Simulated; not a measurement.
# Te_O in SrO (Fm-3m), charge −1, part 2 of 2

Wanted: the geometry of Te_O at charge −1 in SrO (Fm-3m), and the states that it brings. We take a cell of 24 host atoms with 1 O taken out and 1 Te put in.

Plane-wave PAW DFT, r2SCAN; relaxation and single points of a defect supercell at fixed charge in a uniform background.

So far: Starting point; Geometry, r2SCAN.

**3. Single point on the relaxed structure**

Level of this step: plane-wave PAW DFT, r2SCAN; single point of a charged defect supercell on the structure relaxed with r2SCAN; PAW set soft_1.

Defect states can disperse in a cell of this size, so the energy is taken again at a 2×2×2 shifted mesh, on the relaxed structure. This run also reports how far each state near the gap is spread, and the spin density at the nuclei.

The sampling is now a 2×2×2 shifted mesh.

qm1_M1.point/input.yaml reads:

```yaml
crystal:
  checkpoint: "../qm1_M1.relax.run"
  host: checkpoint
total_charge: -1
basis:
  ecutwfc: 500
  xc_grid: 2
hamiltonian:
  xc: r2scan
  pseudopotentials: { kind: paw, paw: { folder: soft_1 } }
kpoints:
  mp_grid: { grid: [2, 2, 2], shift: [0.5, 0.5, 0.5] }
magnetization:
  spin_polarized: true
  initial_magnetization: 1
  spin_locking: { lock_magnetization: hard }
scf:
  occupations: { method: fermi_dirac, width: 0.01 }
  max_iter: 100
output:
  forces: true
  eigenvalues: true
  charged_corrections:
    epsilon: 3.86
    static_epsilon: 21.43
    defect_position: [0.5, 0.5, 0.666667]
  eigenstates: { localisation: true }
  populations: true
  efg: {}
  band_densities: [{ bands: [v1, v1] }, { bands: [c1, c1] }]
  write_density: true
  write_potential: true
  volumetric_format: npy
checkpoint:
  read: "../qm1_M1.relax.run"
  write: "../qm1_M1.point.run"
  compress: false
  write_wavefunctions: false
  write_every: 100000
```

Command:

```
$ dft run input.yaml --threads 8 --pin off --max-ram 15073MiB --backend cpu --events-out ev --progress --plain --runs-dir out
```

Numbers of over 12 decimals in the logs are rounded to 6 here.

The program printed:

```text
[...]
crystal.checkpoint: the structure is that of <dir>, a `relax` run, at its step 6: its result, under r2scan at a charge of -1 e; 24 atoms read, 0 with a starting moment; crystal.structure_sha256 for this input is
Sr, Te: output.efg is read without spin–orbit coupling, which moves field gradients at and beside such atoms by some per cent and up to a factor of two; PAW files take it under magnetization.noncollinear and magnetization.spin_orbit
[...]
Crystal: 24 atoms, lattice volume = 412.229 Å³
Basis set: ecut = 500 eV, 10419 PW (Γ), exchange–correlation on 108×108×160 points (8 copies of the dense FFT grid, shifted against one another)
Bands: 126, of which v1, the nominal top of the filled ones, is band 102 counted from 1 (101 counted from 0)
Symmetry: 1 space group operations
[...]
k-points: 4 of 8 (time reversal used)
[...]
Stability of the state it starts from, as read at its close in the collinear treatment: not read, because the mixer in use, unlike msr1, does not test its closes by its own steps (another_mixer); its run was given moments
Starting moments: Σ|m| = 1 μB on 24 of 24 sites; this step starts from the density that it was given
[...]
SCF iter  10: F=-55934.663585 eV  HF=-55934.663585 eV  |F-HF|=9.75e-9  |Δ(HF+E_count)|=  7.93e-10  Δρ=1.57e-6 (↑1.57e-6 ↓1.54e-6)  dr2=2.28e-8  dr2_τ=4.23e-10  dr2_m=1.22e-10  M=1.000 μB ∫|m|=1.095 μB  ethr=2.94e-11  ⟨swp⟩=10.9  Hψ=6971  notcnv=0
SCF 1 converged in 10 iterations: F = -55934.663585 eV  dr2 = 2.28e-8
[...]
this state was not tested for a lower state beside it, because the mixer in use, unlike msr1, does not test its closes by its own steps (another_mixer; see scf.mixing.algorithm and scf.lower_state_search)
SCF converged after 10 iterations
Magnetization: 1.0000 μB (102.0000 up, 101.0000 down)
Absolute magnetization: 1.0919 μB (∫|ρ↑−ρ↓|, with the PAW one-centre terms)
[...]
Per-site moments (μB) at R_I (Å): [(0.014964, 1.040101), (-0.00109935, 1.008494), (0.014755, 1.049356), [... 21 left out ...]
Free energy (F): -55934.663585 eV
[...]
Internal energy: -55934.663526 eV  (E = F + TS)
E sigma→0 (E₀):  -55934.663555 eV
Entropy (-TS):   -0.000059 eV (-0.002 meV/atom)
Fermi energy:    12.368542 (↑ 12.567810, ↓ 10.518534) eV
[...]
--- Forces (eV/Å), atoms counted from 1 ---
  atom   1  Sr     0.04187328     0.04184862    -0.02139032
  atom   2  O     -0.09422055    -0.09387301     0.05370305
  [... 2 atoms left out ...]
  atom   5  Sr     0.01930846     0.01768376     0.11234301
  atom   6  O     -0.00010934     0.00015828    -0.00012650
  [... 2 atoms left out ...]
  atom   9  Sr    -0.14968546    -0.07404592     0.03267371
  [... 1 atom left out ...]
  atom  11  Sr     0.08350767     0.15052904    -0.03398450
  atom  12  O      0.00032142     0.00047252     0.00041709
  [... 2 atoms left out ...]
  atom  15  Sr    -0.08343509    -0.15037593     0.03472154
  [... 1 atom left out ...]
  atom  17  Sr     0.15035934     0.07438796    -0.03254741
  atom  18  O      0.00063761     0.00006553    -0.00019936
  [... 2 atoms left out ...]
  atom  21  Sr    -0.01863522    -0.01676169    -0.11278901
  [... 2 atoms left out ...]
  atom  24  Te     0.00092879     0.00082835     0.00094250
  max |Σ_I F_I| component: 5.15e-3 eV/Å
--- PAW observables at the nuclei: V_zz in 10²¹ V/m², potentials from the cell's mean, atoms counted from 1 ---
  [... 8 lines on atoms farther from the defect left out ...]
  atom   5  Sr V_zz =    -6.423614   η = 0.2073   by run symmetry: allowed
            electrostatic potential = -5512.062067 V   contact ρ = 414137.219083 e/Å³   contact ρ_s (e/Å³): all electrons -0.132956, valence -0.153015
  atom   6  O  V_zz =    +1.042068   η = 0.8165   by run symmetry: allowed
[...]
atom   9  Sr V_zz =    -6.248464   η = 0.2852   by run symmetry: allowed
[...]
atom  11  Sr V_zz =    -6.227457   η = 0.2875   by run symmetry: allowed
[...]
atom  12  O  V_zz =    +1.615056   η = 0.1226   by run symmetry: allowed
[...]
atom  15  Sr V_zz =    -6.231069   η = 0.2873   by run symmetry: allowed
[...]
atom  17  Sr V_zz =    -6.240720   η = 0.2857   by run symmetry: allowed
[...]
atom  18  O  V_zz =    +1.604196   η = 0.1305   by run symmetry: allowed
[...]
atom  21  Sr V_zz =    -6.412200   η = 0.2075   by run symmetry: allowed
[...]
atom  24  Te V_zz =    +5.035351   η = 0.3599   by run symmetry: allowed
[...]
--- Charged-cell corrections in eV (Makov–Payne, q = -1.000 e, ε = 3.860 of the electrons, 21.430 with the ions) ---
[...]
E_corr1          = +0.698536  (monopole, q²α_M/2εL)
  F Makov-Payne    = n/a  (the rows are of the electrons' constant alone; dft place-levels tells what screens the charge)
[...]
--- Band table (eV; the first three rows and the last of 8) ---
[...]
[... further k-points left out ...]
--- Löwdin populations: 24 sites ---
  site symbol       q [e]    m [muB]
     0     Sr      8.3310     0.0030
     1      O      7.4000    -0.0039
  [... 2 atoms left out ...]
     4     Sr      8.3406     0.0029
     5      O      7.3740    -0.0049
  [... 2 atoms left out ...]
     8     Sr      8.3404     0.0032
  [... 1 atom left out ...]
    10     Sr      8.3404     0.0032
    11      O      7.3679    -0.0028
  [... 2 atoms left out ...]
    14     Sr      8.3404     0.0032
  [... 1 atom left out ...]
    16     Sr      8.3404     0.0032
    17      O      7.3680    -0.0028
  [... 2 atoms left out ...]
    20     Sr      8.3406     0.0029
  [... 2 atoms left out ...]
    23     Te     17.2726    -0.0067
  spilling = 0.022328 (of n_electrons = 203.000000)
--- Band densities, each state counted as filled ---
  window                                       electrons  max residual (eV)  cut levels
  bands: [v1, v1]                    1.000000 + 1.000000             4.0e-4           0
  bands: [c1, c1]                    1.000000 + 1.000000             4.0e-4           0
```

Run time: 42 s. Hardware: 8 threads of Arm Neoverse V1, shared host; peak memory 2.7 GiB; 5.1 min of CPU time.

Under r2SCAN at a 2×2×2 shifted mesh the largest force component on this structure is 0.15 eV/Å, so it isn't at rest in these settings.

States next to the filling edge at the first k-point, on the run's own zero (eigenstates.tsv). The participation number counts the atoms that a state is spread over, of 24; bands count from 0.

```tsv
spin	band	energy (eV)	occupation	participation	largest share on	share
down	95	8.049	1.00	7.4	O12	0.19
down	96	8.111	1.00	8.0	O12	0.18
down	97	8.183	1.00	7.4	O12	0.18
down	98	8.564	1.00	5.0	Te24	0.42
down	99	8.684	1.00	4.1	Te24	0.47
down	100	8.860	1.00	3.9	Te24	0.45
down	101	12.169	0.00	20.8	Sr9	0.07
down	102	12.912	0.00	21.6	Sr5	0.07
down	103	12.921	0.00	19.3	Sr9	0.08
down	104	13.397	0.00	20.8	Sr1	0.07
down	105	13.415	0.00	21.3	Sr5	0.07
up	96	8.105	1.00	8.1	O12	0.18
up	97	8.183	1.00	7.4	O12	0.18
up	98	8.540	1.00	5.4	Te24	0.40
up	99	8.656	1.00	4.2	Te24	0.46
up	100	8.841	1.00	4.0	Te24	0.44
up	101	12.015	1.00	20.5	Sr9	0.07
up	102	12.812	0.00	19.2	Sr9	0.08
up	103	12.825	0.00	21.6	Sr5	0.07
up	104	13.304	0.00	20.8	Sr1	0.07
up	105	13.328	0.00	21.3	Sr5	0.07
up	106	13.611	0.00	22.1	Sr9	0.07
```

Löwdin populations of the atoms near the centre, and their excess over far atoms of the same element, which can also hold differences between inequivalent host sites (the log counts sites from 0):

```tsv
atom	distance from the centre (Å)	electrons	excess
Te24	0.01	17.273	-
Sr9	2.84	8.340	0.010
Sr15	2.84	8.340	0.010
Sr11	2.84	8.340	0.010
Sr17	2.85	8.340	0.010
Sr21	2.87	8.341	0.010
Sr5	2.87	8.341	0.010
O12	3.65	7.368	-0.015
```

The atoms' spheres hold 0.23 of the 1 μB, none over 0.03 μB.

Isotropic hyperfine couplings from the contact spin densities (Fermi contact term with core polarisation, no dipolar part), the largest:

```tsv
atom	isotope	distance from the centre (Å)	contact spin density (e/Å³)	A (MHz)
Te24	125Te	0.01	-0.670	141.2
Sr9	87Sr	2.84	-0.145	4.2
Sr17	87Sr	2.85	-0.145	4.2
Sr15	87Sr	2.84	-0.145	4.2
Sr11	87Sr	2.84	-0.145	4.2
Sr5	87Sr	2.87	-0.133	3.8
Sr21	87Sr	2.87	-0.133	3.8
Sr7	87Sr	5.74	-0.117	3.4
Sr13	87Sr	5.74	-0.117	3.4
Sr3	87Sr	4.43	-0.116	3.3
```

Spin density in the ac plane at fractional y = 0.500, through the centre, with atoms of O and Te within 0.45 Å of it.

Ten even steps from '_' (-5.00 × 1e-3 e/Å³) to '@' (7.10 × 1e-3 e/Å³), each cell a mean:
```
..::--==++****++======::--==++++++++==--
==--====**##%%##**====--====++******++==
++++==++++##@@@@%%##++++====++**####****
******++****##@@@@@@%%##**++++++****##**
************++**##%%%%%%##**++++++++++**
++++********==----==++**##****++========
====++++****==----======++**++++====--::
..======++++++----++++==--==++++======::
..::====++++++==--==++==--==++++++======
==--====++++****++==----::--++******++==
++++++==++++**########++====++********++
********++++++**##%%@@@@%%##************
****####**++++++++**##@@@@@@##**++++++++
++++**##**++++======++**%%@@%%**++======
--==++++**++++==----====++**##**++==--::
__::====++++++==--::--====++++**++==--..
__..--==++++++++====::::====++++++++==--
==--====++++****++++++======++******++==
++====++++++**##******++++++++**##****++
++++++++++++****######****++++++********
++********++++++++****####****++++++++++
++++********++====++**********++++======
--==++++****++==----++++++++++++++==--::
__--==++++++++==--::::--====++++====::__
```
Columns run along a (7.3 Å), rows up along c (10.9 Å). Atoms in or near the plane, at fractional coordinates: O at (0.99, 0.01), O at (0.01, 0.33), O at (0.00, 0.67), O at (0.50, 0.00), O at (0.50, 0.33), Te at (0.50, 0.67).

Electrostatic potential energy in the ac plane at fractional y = 0.500, through the centre, with atoms of O and Te within 0.45 Å of it. With pseudopotentials it is smooth inside the atoms' cores, unlike the true potential.

Ten even steps from '_' (-26 eV) to '@' (14 eV), each cell a mean:
```
__::%%@@@@@@@@@@@@==____**@@@@@@@@@@%%--
####@@@@@@@@@@@@@@@@##**%%@@@@@@@@@@@@@@
@@@@@@@@@@@@@@@@@@@@@@@@@@@@@@@@%%%%@@@@
@@@@@@@@@@@@@@@@@@@@@@@@@@@@@@@@@@@@@@@@
@@@@@@@@@@@@@@%%%%%%@@@@@@@@@@@@@@@@@@@@
@@@@@@@@@@@@%%++----++%%@@@@@@@@@@@@@@@@
++@@@@@@@@@@##::::++----##@@@@@@@@@@++::
__--@@@@@@@@%%==--@@@@++::%%@@@@@@@@==__
__..##@@@@@@@@##--++%%##..**@@@@@@@@%%--
##**%%@@@@@@@@@@##==::....++%%@@@@@@@@@@
@@@@@@@@@@@@@@@@@@%%##****%%@@@@@@@@@@@@
@@@@@@@@@@@@@@@@@@@@@@@@@@@@@@@@@@@@@@@@
@@@@@@%%@@@@@@@@@@@@@@@@@@@@@@@@@@@@@@@@
@@@@@@%%@@@@@@@@@@@@@@@@@@@@@@@@@@@@@@@@
++%%@@@@@@@@@@@@==::++@@@@@@@@@@@@@@**--
__::%%@@@@@@@@@@--____--@@@@@@@@@@@@++__
____++@@@@@@@@@@%%::__..##@@@@%%@@@@%%--
**++##@@@@@@%%@@@@@@****@@@@@@%%%%@@@@@@
@@@@@@@@@@@@%%%%@@@@@@@@@@@@@@%%%%%%@@@@
@@@@@@@@@@@@@@%%%%@@@@@@@@@@@@@@@@@@@@@@
@@@@%%%%%%@@@@@@@@@@@@@@%%%%@@@@@@@@@@@@
@@@@@@%%%%@@@@@@@@@@@@@@@@%%%%@@@@@@@@%%
==%%@@@@%%@@@@@@++::==%%@@@@@@@@@@%%--..
__--@@@@@@@@@@@@++____::%%@@@@@@@@@@--__
```
Columns run along a (7.3 Å; values clipped at the 3rd and 97th percentile), rows up along c (10.9 Å). Atoms in or near the plane, at fractional coordinates: O at (0.99, 0.01), O at (0.01, 0.33), O at (0.00, 0.67), O at (0.50, 0.00), O at (0.50, 0.33), Te at (0.50, 0.67).

Valence density in the ac plane at fractional y = 0.500, through the centre, with atoms of O and Te within 0.45 Å of it. It is the smooth field of the valence electrons, not physical close to the nuclei.

Values in e/Å³, 13 rows by 16 columns, each cell a mean:
```
 3  2  0  0  0  0  0  1  3  2  1  0  0  0  0  1
 0  0  0  0  0  0  0  0  0  0  0  0  0  0  0  0
 0  0  0  0  0  0  0  0  0  0  0  0  0  0  0  0
 2  1  0  0  0  1  2  6  4  1  0  0  0  0  1  3
 5  2  0  0  0  0  1  7 12  5  1  0  0  0  1  3
 0  1  0  0  0  0  0  0  1  1  1  0  0  0  0  0
 0  0  0  0  0  0  0  0  0  0  0  0  0  0  0  0
 1  0  0  0  0  0  1  1  1  0  0  0  0  0  1  1
 6  2  0  0  0  0  1  5  6  2  0  0  0  0  1  4
 2  2  1  0  0  0  0  1  2  1  0  0  0  0  0  1
 0  0  0  0  0  0  0  0  0  0  0  0  0  0  0  0
 0  0  0  0  0  0  0  0  0  0  0  0  0  0  0  1
 4  1  0  0  0  0  1  4  5  1  0  0  0  0  2  5
```
Columns run along a (7.3 Å), rows up along c (10.9 Å). Atoms in or near the plane, at fractional coordinates: O at (0.99, 0.01), O at (0.01, 0.33), O at (0.00, 0.67), O at (0.50, 0.00), O at (0.50, 0.33), Te at (0.50, 0.67).

**4. A series in k-mesh**

qm1_M1.s0/input.yaml reads:

```yaml
crystal:
  checkpoint: "../qm1_M1.relax.run"
  host: checkpoint
total_charge: -1
basis:
  ecutwfc: 500
  xc_grid: 2
hamiltonian:
  xc: r2scan
  pseudopotentials: { kind: paw, paw: { folder: soft_1 } }
kpoints:
  mp_grid: { grid: [1, 1, 1] }
magnetization:
  spin_polarized: true
  initial_magnetization: 1
  spin_locking: { lock_magnetization: hard }
scf:
  occupations: { method: fermi_dirac, width: 0.01 }
  max_iter: 100
output:
  forces: true
  eigenvalues: true
  charged_corrections:
    epsilon: 3.86
    static_epsilon: 21.43
    defect_position: [0.5, 0.5, 0.666667]
checkpoint:
  read: "../qm1_M1.relax.run"
  write: "../qm1_M1.s0.run"
  compress: false
  write_wavefunctions: false
  write_every: 100000
```

Single points on the same structure, on Arm Neoverse V1, shared host:

```tsv
setting	threads	energy less the last (eV)	largest force (eV/Å)	SCF cycles	time	peak memory (GiB)
1x1x1 Gamma	8	0.2756	0.187	10	7.4 s	0.96
1x1x1 quarter point	8	-0.0716	0.007	2	5.1 s	1.1
1x1x1 zone corner	8	0.1919	0.538	23	11 s	1.2
2x2x2 Gamma	8	0.0299	0.261	16	36 s	2.9
3x3x3 Gamma	8	0.0000	0.146	10	98 s	3.4
```

**5. Outcome**

```
charge                                                                 : −1
total moment                                                           : 1.00 μB, locked in the input
energy gained in the first finished relaxation of this state as set up : 5.00 eV, from the randomly displaced start
largest displacement from the ideal sites                              : 0.30 Å
neighbours of Te24                                                     : Sr 2.84, Sr 2.84, Sr 2.84, Sr 2.84, Sr 2.87, Sr 2.87 Å
move of Te24 off its site                                              : 0.00 Å
states at the filling edge                                             : highest filled above lowest empty
```

**Reading.** At charge −1 the cell relaxes by 5.00 eV from its start (a figure that depends in part on that start) in its first finished relaxation; after the last one (r2SCAN) atoms stand up to 0.30 Å from the ideal sites. The energy fell by 5.005 eV from the randomly displaced start; against the sites as typed, Sr5 ends farthest off, by 0.30 Å, once the mean shift is taken out. Under r2SCAN at a 2×2×2 shifted mesh, the highest filled level lies above the lowest empty one, over k-points or spin channels, under a smearing of 0.01 eV. Under r2SCAN the spin or a carrier reads as spread out; as far as it is, those hyperfine couplings shrink as the cell grows and aren't those of a centre alone. What this leaves open: the images are only 7.3 Å apart; r2SCAN makes the gap too small and tends to spread out bound carriers; spin–orbit coupling, which can matter with heavy atoms, is left out; force components of up to 0.15 eV/Å remain in a run at the final settings.

[Logs are printed without paths, hosts, clocks, repeated set-up lines and the standing remarks that a program may print on its own settings, such as how far it seeks lower states.]

[Hosts, paths, dates, database ids (printed as entryN), source tags and the programs' standing remarks are cut or masked in the printed files.]

[A defect's name tells the site on which it was built; relaxed atoms can leave that site.]

[For some hosts the program warned that the k-mesh of the response run may be too coarse for force constants and the static dielectric constant; such warnings are not shown here.]
